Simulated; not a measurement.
# Ta2NiO6: parallel and opposed starts

A self-consistent run ends on one state, which hangs on the start. Several orders of Ta2NiO6 are therefore started and their energies compared.

Calculated with an electronic-structure code; PBEsol with U = 6 eV on Ni d; plane-wave spin-polarised DFT, collinear, default PAW files, self-consistent single point.

**What experiment says.**

“Investigation of the strongly correlated one-dimensional magnetic behavior of NiTa2O6” (2014, arxiv:1401.2401) reports for NiTa2O6, tri-rutile, by neutron powder diffraction (polycrystalline powder, solid-state synthesis, 2 K): moment (ordered moment per Ni2+) 1.93 ± 0.05 μB [Ordered moment refined from powder data at 2 K; quasi-1D chain, earlier work refined 1.6 …].

Report form: the programs' logs are mostly left out.

## Step 1: Starting point

The structure is tetragonal, space group P4_2/mnm (No. 136). The conventional cell has a = 4.722 Å, b = 4.722 Å, c = 9.150 Å, α = 90.00°, β = 90.00°, γ = 90.00°. Ta has 6 O at 1.98 to 2.01 Å nearest. Nearest to Ni lie 6 O at 2.05 to 2.08 Å. Nearest to O lie 2 Ta at 2.01 Å and 1 Ni at 2.05 Å. Nearest to O lie 2 Ta at 1.98 to 1.99 Å and 1 Ni at 2.08 Å. Farther neighbours and most contacts between anions are not listed.

## Step 2: Start 1: ferro ++

A self-consistent run from these starting moments shows which magnetic state they lead to.

All moments start parallel, the simplest order.

Contents of input.yaml:

```yaml
crystal:
  lattice:
    - [4.7219, 0.0, 0.0]
    - [0.0, 4.7219, 0.0]
    - [0.0, 0.0, 9.15]
  atoms:
    - { symbol: Ta, position: [0.0, 0.0, 0.3316] }
    - { symbol: Ta, position: [0.5, 0.5, 0.8316] }
    - { symbol: Ta, position: [0.5, 0.5, 0.1684] }
    - { symbol: Ta, position: [0.0, 0.0, 0.6684] }
    - { symbol: Ni, position: [0.0, 0.0, 0.0], spin: 2.0 }
    - { symbol: Ni, position: [0.5, 0.5, 0.5], spin: 2.0 }
    - { symbol: O, position: [0.307, 0.307, 0.0] }
    - { symbol: O, position: [0.193, 0.807, 0.5] }
    - { symbol: O, position: [0.693, 0.693, 0.0] }
    - { symbol: O, position: [0.807, 0.193, 0.5] }
    - { symbol: O, position: [0.297, 0.297, 0.327] }
    - { symbol: O, position: [0.203, 0.797, 0.827] }
    - { symbol: O, position: [0.703, 0.703, 0.327] }
    - { symbol: O, position: [0.797, 0.203, 0.827] }
    - { symbol: O, position: [0.797, 0.203, 0.173] }
    - { symbol: O, position: [0.703, 0.703, 0.673] }
    - { symbol: O, position: [0.203, 0.797, 0.173] }
    - { symbol: O, position: [0.297, 0.297, 0.673] }
magnetization:
  spin_polarized: true
kpoints:
  mp_grid: { grid: [6, 6, 4] }
hamiltonian:
  xc: pbesol
  hubbard: { sites: [{ species: Ni, l: d, u_eff: 6.0 }] }
scf:
  occupations: { method: fermi_dirac, width: 0.1 }
checkpoint:
  write: ground.run
  compress: false
  write_wavefunctions: false
  write_every: 100000
```

Command:

```sh
dft run input.yaml --threads 32 --pin off --max-ram 143360MiB --backend cuda --events-out ev --progress --plain --runs-dir out
```

Wall time 3.9 s (1 × NVIDIA GB200 with 32 threads of Arm Neoverse V2, shared host); peak memory 2.1 GiB.

Site moment by atom:

```tsv
atom	site moment (μB)
Ta1	0.01
Ta2	0.01
Ta3	0.01
Ta4	0.01
Ni5	1.70
Ni6	1.70
O7	0.03
O8	0.03
O9	0.03
O10	0.03
O11	0.03
O12	0.03
O13	0.03
O14	0.03
O15	0.03
O16	0.03
O17	0.03
O18	0.03
```

The run ends ferromagnetic, with moments up to 1.70 μB.

## Step 3: Order 2, typed as antiferro +−

Opposed moments come next; the k mesh has the same density, so that energies compare.

To compare like with like, the orbital state of the lowest run so far is carried over.

Edit input.yaml of step 2 so:

```diff
@@ -11,3 +11,3 @@
     - { symbol: Ni, position: [0.0, 0.0, 0.0], spin: 2.0 }
-    - { symbol: Ni, position: [0.5, 0.5, 0.5], spin: 2.0 }
+    - { symbol: Ni, position: [0.5, 0.5, 0.5], spin: -2.0 }
     - { symbol: O, position: [0.307, 0.307, 0.0] }
@@ -30,5 +30,38 @@
   xc: pbesol
-  hubbard: { sites: [{ species: Ni, l: d, u_eff: 6.0 }] }
+  hubbard:
+    occupation_matrices:
+      a4_more:
+        matrix:
+          - [0.9957, 0.0, 0.0, 0.0, 0.0017]
+          - [0.0, 0.996, 0.0016, 0.0, 0.0]
+          - [0.0, 0.0016, 0.996, 0.0, 0.0]
+          - [0.0, 0.0, 0.0, 0.9973, 0.0]
+          - [0.0017, 0.0, 0.0, 0.0, 0.9915]
+      a4_less:
+        matrix:
+          - [0.7466, 0.0, 0.0, 0.0, 0.3898]
+          - [0.0, 0.5688, 0.427, 0.0, 0.0]
+          - [0.0, 0.427, 0.5688, 0.0, 0.0]
+          - [0.0, 0.0, 0.0, 0.9952, 0.0]
+          - [0.3898, 0.0, 0.0, 0.0, 0.3775]
+      a5_more:
+        matrix:
+          - [0.9957, 0.0, 0.0, 0.0, -0.0017]
+          - [0.0, 0.996, -0.0016, 0.0, 0.0]
+          - [0.0, -0.0016, 0.996, 0.0, 0.0]
+          - [0.0, 0.0, 0.0, 0.9973, 0.0]
+          - [-0.0017, 0.0, 0.0, 0.0, 0.9915]
+      a5_less:
+        matrix:
+          - [0.7466, 0.0, 0.0, 0.0, -0.3898]
+          - [0.0, 0.5688, -0.427, 0.0, 0.0]
+          - [0.0, -0.427, 0.5688, 0.0, 0.0]
+          - [0.0, 0.0, 0.0, 0.9952, 0.0]
+          - [-0.3898, 0.0, 0.0, 0.0, 0.3775]
+    sites:
+      - { site: 4, l: d, u_eff: 6.0, starting_ns: [{ spin: up, occupation_matrix: a4_more }, { spin: down, occupation_matrix: a4_less }] }
+      - { site: 5, l: d, u_eff: 6.0, starting_ns: [{ spin: up, occupation_matrix: a5_less }, { spin: down, occupation_matrix: a5_more }] }
 scf:
   occupations: { method: fermi_dirac, width: 0.1 }
+  lower_state_search: "off"
 checkpoint:
```

It took 2.5 s on 1 × NVIDIA GB200 with 32 threads; peak memory 1.3 GiB.

Site moment by atom:

```tsv
atom	site moment (μB)
Ta1	-0.01
Ta2	0.01
Ta3	0.01
Ta4	-0.01
Ni5	1.70
Ni6	-1.70
O7	0.02
O8	-0.02
O9	0.02
O10	-0.02
O11	-0.03
O12	0.03
O13	-0.03
O14	0.03
O15	0.03
O16	-0.03
O17	0.03
O18	-0.03
```

The run ends antiferromagnetic, with moments up to 1.70 μB.

## Step 4: Order 3, typed as antiferro q=(0,1/2,0) +−+−

Wavevectors q are in fractions of the reciprocal vectors of the first cell as typed.

The shells start from the occupation matrices of the lowest run so far, in the hope that the orders share one orbital state.

The cell is doubled to 36 atoms to hold this order.

Contents of input.yaml:

```yaml
crystal:
  lattice:
    - [4.7219, 0.0, 0.0]
    - [0.0, 9.4438, 0.0]
    - [0.0, 0.0, 9.15]
  atoms:
    - { symbol: Ta, position: [0.0, 0.0, 0.3316] }
    - { symbol: Ta, position: [0.0, 0.5, 0.3316] }
    - { symbol: Ta, position: [0.5, 0.25, 0.8316] }
    - { symbol: Ta, position: [0.5, 0.75, 0.8316] }
    - { symbol: Ta, position: [0.5, 0.25, 0.1684] }
    - { symbol: Ta, position: [0.5, 0.75, 0.1684] }
    - { symbol: Ta, position: [0.0, 0.0, 0.6684] }
    - { symbol: Ta, position: [0.0, 0.5, 0.6684] }
[... 24 atom lines left out ...]
    - { symbol: O, position: [0.203, 0.3985, 0.173] }
    - { symbol: O, position: [0.203, 0.8985, 0.173] }
    - { symbol: O, position: [0.297, 0.1485, 0.673] }
    - { symbol: O, position: [0.297, 0.6485, 0.673] }
magnetization:
  spin_polarized: true
kpoints:
  mp_grid: { grid: [6, 3, 4] }
hamiltonian:
  xc: pbesol
  hubbard:
    occupation_matrices:
      a4_more:
        matrix:
          - [0.9957, 0.0, 0.0, 0.0, 0.0018]
          - [0.0, 0.996, 0.0016, 0.0, 0.0]
          - [0.0, 0.0016, 0.996, 0.0, 0.0]
          - [0.0, 0.0, 0.0, 0.9973, 0.0]
          - [0.0018, 0.0, 0.0, 0.0, 0.9914]
      a4_less:
        matrix:
          - [0.7467, 0.0, 0.0, 0.0, 0.3896]
          - [0.0, 0.5686, 0.4271, 0.0, 0.0]
          - [0.0, 0.4271, 0.5686, 0.0, 0.0]
          - [0.0, 0.0, 0.0, 0.9952, 0.0]
          - [0.3896, 0.0, 0.0, 0.0, 0.3776]
      a5_more:
        matrix:
          - [0.9957, 0.0, 0.0, 0.0, -0.0018]
          - [0.0, 0.996, -0.0016, 0.0, 0.0]
          - [0.0, -0.0016, 0.996, 0.0, 0.0]
          - [0.0, 0.0, 0.0, 0.9973, 0.0]
          - [-0.0018, 0.0, 0.0, 0.0, 0.9914]
      a5_less:
        matrix:
          - [0.7467, 0.0, 0.0, 0.0, -0.3896]
          - [0.0, 0.5686, -0.4271, 0.0, 0.0]
          - [0.0, -0.4271, 0.5686, 0.0, 0.0]
          - [0.0, 0.0, 0.0, 0.9952, 0.0]
          - [-0.3896, 0.0, 0.0, 0.0, 0.3776]
    sites:
      - { site: 8, l: d, u_eff: 6.0, starting_ns: [{ spin: up, occupation_matrix: a4_more }, { spin: down, occupation_matrix: a4_less }] }
      - { site: 9, l: d, u_eff: 6.0, starting_ns: [{ spin: up, occupation_matrix: a4_less }, { spin: down, occupation_matrix: a4_more }] }
      - { site: 10, l: d, u_eff: 6.0, starting_ns: [{ spin: up, occupation_matrix: a5_more }, { spin: down, occupation_matrix: a5_less }] }
      - { site: 11, l: d, u_eff: 6.0, starting_ns: [{ spin: up, occupation_matrix: a5_less }, { spin: down, occupation_matrix: a5_more }] }
scf:
  occupations: { method: fermi_dirac, width: 0.1 }
  lower_state_search: "off"
checkpoint:
  write: ground.run
  compress: false
  write_wavefunctions: false
  write_every: 100000
```

Run time: 4.2 s. Hardware: 1 × NVIDIA GB200 with 32 threads; peak memory 1.8 GiB; 29 s of CPU time.

Site moment by element, in μB:

```tsv
element	atoms	mean	spread (r.m.s.)	least	largest
Ta	8	0.00	0.00	0.00	0.00
Ni	4	0.00	1.69	-1.69	1.69
O	24	0.00	0.02	-0.03	0.03
```

The atoms farthest from the mean of their element:

```tsv
atom	x, y, z (Å)	site moment (μB)
Ni12	2.36, 7.08, 4.58	-1.69
Ni11	2.36, 2.36, 4.58	1.69
Ni10	0.00, 4.72, 0.00	-1.69
Ni9	0.00, 0.00, 0.00	1.69
O28	3.76, 5.68, 7.57	-0.03
O30	3.76, 5.68, 1.58	-0.03
O22	1.40, 6.12, 2.99	-0.03
O36	1.40, 6.12, 6.16	-0.03
```

The run ends antiferromagnetic, with moments up to 1.69 μB, 0.466 meV an atom below the first run in free energy.

## Step 5: Start 4: antiferro q=(1/2,1/2,0) +−+−

The density is converged from the given moments; the state reached depends on that start.

The shells start from the occupation matrices of the lowest run so far, in the hope that the orders share one orbital state.

The cell is doubled to 36 atoms to hold this order.

This run holds the same structure in another cell (a 4.722 → 9.444 Å, b 9.444 → 6.678 Å, γ 90.0 → 45.0°).

Contents of input.yaml:

```yaml
crystal:
  lattice:
    - [9.4438, 0.0, 0.0]
    - [4.7219, 4.7219, 0.0]
    - [0.0, 0.0, 9.15]
  atoms:
    - { symbol: Ta, position: [0.0, 0.0, 0.3316] }
    - { symbol: Ta, position: [0.5, 0.0, 0.3316] }
    - { symbol: Ta, position: [0.0, 0.5, 0.8316] }
    - { symbol: Ta, position: [0.5, 0.5, 0.8316] }
    - { symbol: Ta, position: [0.0, 0.5, 0.1684] }
    - { symbol: Ta, position: [0.5, 0.5, 0.1684] }
    - { symbol: Ta, position: [0.0, 0.0, 0.6684] }
    - { symbol: Ta, position: [0.5, 0.0, 0.6684] }
[... 24 atom lines left out ...]
    - { symbol: O, position: [0.703, 0.797, 0.173] }
    - { symbol: O, position: [0.203, 0.797, 0.173] }
    - { symbol: O, position: [0.0, 0.297, 0.673] }
    - { symbol: O, position: [0.5, 0.297, 0.673] }
magnetization:
  spin_polarized: true
kpoints:
  mp_grid: { grid: [3, 6, 4] }
hamiltonian:
  xc: pbesol
  hubbard:
    occupation_matrices:
      a4_more:
        matrix:
          - [0.9956, 0.0, 0.0, 0.0, 0.002]
          - [0.0, 0.996, 0.0016, 0.0, 0.0]
          - [0.0, 0.0016, 0.996, 0.0, 0.0]
          - [0.0, 0.0, 0.0, 0.9973, 0.0]
          - [0.002, 0.0, 0.0, 0.0, 0.9912]
      a4_less:
        matrix:
          - [0.7472, 0.0, 0.0, 0.0, 0.3888]
          - [0.0, 0.5685, 0.4272, 0.0, 0.0]
          - [0.0, 0.4272, 0.5685, 0.0, 0.0]
          - [0.0, 0.0, 0.0, 0.9952, 0.0]
          - [0.3888, 0.0, 0.0, 0.0, 0.3791]
      a5_more:
        matrix:
          - [0.9956, 0.0, 0.0, 0.0, -0.002]
          - [0.0, 0.996, -0.0016, 0.0, 0.0]
          - [0.0, -0.0016, 0.996, 0.0, 0.0]
          - [0.0, 0.0, 0.0, 0.9973, 0.0]
          - [-0.002, 0.0, 0.0, 0.0, 0.9912]
      a5_less:
        matrix:
          - [0.7472, 0.0, 0.0, 0.0, -0.3888]
          - [0.0, 0.5685, -0.4272, 0.0, 0.0]
          - [0.0, -0.4272, 0.5685, 0.0, 0.0]
          - [0.0, 0.0, 0.0, 0.9952, 0.0]
          - [-0.3888, 0.0, 0.0, 0.0, 0.3791]
    sites:
      - { site: 8, l: d, u_eff: 6.0, starting_ns: [{ spin: up, occupation_matrix: a4_more }, { spin: down, occupation_matrix: a4_less }] }
      - { site: 9, l: d, u_eff: 6.0, starting_ns: [{ spin: up, occupation_matrix: a4_less }, { spin: down, occupation_matrix: a4_more }] }
      - { site: 10, l: d, u_eff: 6.0, starting_ns: [{ spin: up, occupation_matrix: a5_more }, { spin: down, occupation_matrix: a5_less }] }
      - { site: 11, l: d, u_eff: 6.0, starting_ns: [{ spin: up, occupation_matrix: a5_less }, { spin: down, occupation_matrix: a5_more }] }
scf:
  occupations: { method: fermi_dirac, width: 0.1 }
  lower_state_search: "off"
checkpoint:
  write: ground.run
  compress: false
  write_wavefunctions: false
  write_every: 100000
```

Run time: 3.3 s. Hardware: 1 × NVIDIA GB200 with 32 threads; peak memory 1.9 GiB; 25 s of CPU time.

The run ends antiferromagnetic, with moments up to 1.70 μB.

## Step 6: Start 5: antiferro q=(0,0,1/2) +−+−

The shells start from the occupation matrices of the lowest run so far, in the hope that the orders share one orbital state.

This order needs a doubled cell of 36 atoms.

This run holds the same structure in another cell (a 9.444 → 4.722 Å, b 6.678 → 4.722 Å, c 9.150 → 18.300 Å, γ 45.0 → 90.0°).

input.yaml, the sections that differ from step 5:

```yaml
crystal:
  lattice:
    - [4.7219, 0.0, 0.0]
    - [0.0, 4.7219, 0.0]
    - [0.0, 0.0, 18.3]
  atoms:
    - { symbol: Ta, position: [0.0, 0.0, 0.1658] }
    - { symbol: Ta, position: [0.0, 0.0, 0.6658] }
    - { symbol: Ta, position: [0.5, 0.5, 0.4158] }
    - { symbol: Ta, position: [0.5, 0.5, 0.9158] }
    - { symbol: Ta, position: [0.5, 0.5, 0.0842] }
    - { symbol: Ta, position: [0.5, 0.5, 0.5842] }
    - { symbol: Ta, position: [0.0, 0.0, 0.3342] }
    - { symbol: Ta, position: [0.0, 0.0, 0.8342] }
[... 24 atom lines left out ...]
    - { symbol: O, position: [0.203, 0.797, 0.0865] }
    - { symbol: O, position: [0.203, 0.797, 0.5865] }
    - { symbol: O, position: [0.297, 0.297, 0.3365] }
    - { symbol: O, position: [0.297, 0.297, 0.8365] }
kpoints:
  mp_grid: { grid: [6, 6, 2] }
# magnetization, hamiltonian, scf, checkpoint: as in step 5
```

Run time: 4 s. Hardware: 1 × NVIDIA GB200 with 32 threads; peak memory 1.7 GiB; 21 s of CPU time.

The run ends antiferromagnetic, with moments up to 1.70 μB.

(Part 1 of 2 ends here.)

[Logs and program files are shortened in this print: banners, set-up blocks, solver, clock and traceback lines can be left out without a mark of their own.]

[Logs are printed without paths, hosts, clocks, repeated set-up lines and the standing remarks that a program may print on its own settings, such as how far it seeks lower states.]

[Hosts, paths, dates, database ids (printed as entryN), source tags and the programs' standing remarks are cut or masked in the printed files.]

[Where a cell is said to come from a database of computed structures, the database is the Materials Project.]
